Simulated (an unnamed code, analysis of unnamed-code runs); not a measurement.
## Does the charge change how F moves in Ba2ZnF6 (I4/mmm)?

Aim: compare the barrier of one jump in Ba2ZnF6 (I4/mmm) across charge states. The case: V_F hop (2.8 Å), in a cell of 36 host atoms with 1 F taken out.

Program: analysis of the unnamed code runs 0.2.0. Level of theory: migration barriers of one hop by charge state from climbing-image bands, LDA; no image-charge correction, which largely cancels along a path. Results are calculated unless marked as measured.

**1. Starting point**

The cell holds 35 atoms: 8 Ba, 4 Zn and 23 F. Its edges and angles: a = 8.074 Å, b = 8.074 Å, c = 8.266 Å, α = 104.1°, β = 104.1°, γ = 90.0°. It derives from Ba2ZnF6 (space group I4/mmm). Nearest the centre at fractional (0.657, 0.532, 0.629): F25 at 1.42 Å, Ba1 at 2.32 Å, Ba19 at 2.32 Å, F34 at 2.47 Å, F17 at 2.47 Å, Ba29 at 2.75 Å, Zn30 at 3.05 Å, F32 at 3.05 Å.

Coordinates:

```xyz
35
Lattice="0.0000 -8.0739 0.0000 8.0739 0.0000 0.0000 -2.0185 2.0185 7.7571" Properties=species:S:1:pos:R:3 pbc="T T T"
Ba    2.0185   -2.0185    5.4315
Ba    0.0000    0.0000    2.3256
Zn    2.0185   -2.0185    0.0000
F     2.0185   -2.0185    1.9144
F     0.0000    0.0000    5.8427
F     0.0000   -2.0185    0.0000
F     2.0185    0.0000    3.8786
F     0.0000   -2.0185    3.8786
F     2.0185    0.0000    0.0000
Ba    6.0554   -2.0185    5.4315
Ba    4.0369    0.0000    2.3256
Zn    6.0554   -2.0185    0.0000
F     6.0554   -2.0185    1.9144
F     4.0369    0.0000    5.8427
F     4.0369   -2.0185    0.0000
F     6.0554    0.0000    3.8786
F     4.0369   -2.0185    3.8786
F     6.0554    0.0000    0.0000
Ba    2.0185   -6.0554    5.4315
Ba    0.0000   -4.0369    2.3256
Zn    2.0185   -6.0554    0.0000
F     2.0185   -6.0554    1.9144
F     0.0000   -4.0369    5.8427
F     0.0000   -6.0554    0.0000
F     2.0185   -4.0369    3.8786
F     0.0000   -6.0554    3.8786
F     2.0185   -4.0369    0.0000
Ba    6.0554   -6.0554    5.4315
Ba    4.0369   -4.0369    2.3256
Zn    6.0554   -6.0554    0.0000
F     6.0554   -6.0554    1.9144
F     4.0369   -6.0554    0.0000
F     6.0554   -4.0369    3.8786
F     4.0369   -6.0554    3.8786
F     6.0554   -4.0369    0.0000
```

The cell's shortest repeat is 8.1 Å.

**2. The bands**

Climbing-image bands with the unnamed code at the zone centre alone, on 4 threads of Arm Neoverse V1, shared host:

```
charge  moment (μB)  images  iterations                energies along the band (eV)     time
    +1            0       5          12  0.00, 0.03, 0.22, 0.33, 0.17, -0.30, -0.41  2.7 min
     0            1       5           7    0.00, 0.10, 0.35, 0.58, 0.67, 0.52, 0.38    4 min
```

**3. Barriers and rates**

Arrhenius rates with an assumed prefactor of 1e13 per second. Hop rate against temperature:

```
temperature (K)  charge +1 (1/s)  charge +0, moment 1 (1/s)
            200            37671                     1.0e-4
            300            2.4e7                       46.8
            400            6.1e8                      31837
            600           1.6e10                      2.2e7
            800           7.8e10                      5.6e8
           1000           2.1e11                      4.0e9
```

**4. What came out**

* barrier at charge plus 1: 0.33 eV
* barrier at charge 0, 1 μB: 0.67 eV

**Reading.** The barrier is lowest at charge +1 (0.33 eV) and highest at 0 (0.67 eV). No image-charge correction is applied. The order of the top as a saddle was not checked for all atoms, so a bent path could be lower. Keep in mind: sampling at the zone centre alone can move energies of charged and open-shell states by tenths of an eV or more in cells of this size; periodic copies of the defect are only 8.1 Å apart; spin–orbit coupling, which can matter with heavy atoms, is left out.

[Logs are printed without paths, hosts, clocks, repeated set-up lines and the standing remarks that a program may print on its own settings, such as how far it seeks lower states.]

[Hosts, paths, dates, database ids (printed as entryN), source tags and the programs' standing remarks are cut or masked in the printed files.]
